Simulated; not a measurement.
# NaVF3, mode at Γ of 127.1i cm⁻¹, pattern of space group no. 148: energy from the parent against largest atomic shift, fitted and tested on a withheld row

System: NaVF3, mode at Γ of 127.1i cm⁻¹, pattern of space group no. 148, 2 Na, 2 V and 6 F in the cell. Cell as run: a = 5.713, b = 5.713, c = 5.713 Å, angles 90.0, 60.0, 60.0°, 10 atoms. From the study “NaVF3 (Pm-3m): following an unstable mode”.

Method: DFT PBEsol, scalar-relativistic, plane waves, PAW; PAW set soft_1. Settings shared by all rows: cutoff 420 eV, Gaussian occupations, smearing width 0.15 eV. Each path keeps the symmetry of its pattern, so a lower phase may lie along a pattern not tried.

The table, with one value held back:

| largest atomic shift (Å) | energy from the parent (meV/atom) |
| --- | --- |
| 0 | 0.00 |
| 0.04 | -0.55 |
| 0.08 | -2.19 |
| 0.14 | -6.56 |
| 0.22 | -15.42 |
| 0.32 | -29.36 |
| 0.45 | -45.35 |
| 0.6 | ? |

**Question.** Choose a law, fit it, and give the withheld energy from the parent (largest atomic shift = 0.6 Å).

**Law.** Measured from the parent, where it is zero, the energy is expanded in even powers of the amplitude, as for a mode whose two signs are alike. In symbols, E = c2 u² + c4 u⁴ + c6 u⁶, with energy from the parent in meV/atom.

**Fit.** Least squares on 6 rows gives c2 = -345.802, c4 = 551.504 and c6 = 248.066.

| largest atomic shift (Å) | computed | fit | computed − fit |
| --- | --- | --- | --- |
| 0.04 | -0.55 | -0.552 | 0.002 |
| 0.08 | -2.19 | -2.190 | 0.000 |
| 0.14 | -6.56 | -6.564 | 0.004 |
| 0.22 | -15.42 | -15.417 | -0.003 |
| 0.32 | -29.36 | -29.361 | 0.001 |
| 0.45 | -45.35 | -45.350 | 0.000 |

The quadratic term is negative, so the parent is unstable along this mode; the fit's minimum lies at u = 0.516 Å, 48.3 meV/atom down.

**Prediction.** At largest atomic shift = 0.6 Å the law predicts -41.440 meV/atom. The computed value is -44.58 meV/atom, 3.140 below the prediction (7.6 % of it). The row lies beyond the fitted rows, so this is an extrapolation. The miss is 1400 times the rms residual of the fit, 0.002.

So the prediction fails: the law follows the fitted rows but not this one.

Measured cost of this study's runs, whether or not they are used above (PBEsol, spin-polarised, NaVF3, cutoff 420 eV), all on 4 threads of Arm Neoverse V2, shared host:

| run | atoms | k-mesh | runs | wall time |
| --- | --- | --- | --- | --- |
| SCF | 5 | 8×8×8 | 1 | 3 s |
| SCF | 10 | 8×8×8 | 1 | 6.7 s |
| SCF | 10 | 8×8×4 | 1 | 11 s |
| SCF | 10 | 4×4×4 | 1 | 1.9 s |
| cell relaxation | 10 | 8×8×8 | 1 | 32 s |
| cell relaxation | 10 | 10×10×10 | 2 | 15 to 72 s each |
| cell relaxation | 10 | 12×12×12 | 2 | 33 s to 7.3 min each |
| DFPT phonons | 10 | 12×12×12 | 1 | 31 min |
| SCF | 10 | 12×12×12 | 16 | 15 to 93 s each |

[Hosts, paths, dates, database ids (printed as entryN), source tags and the programs' standing remarks are cut or masked in the printed files.]
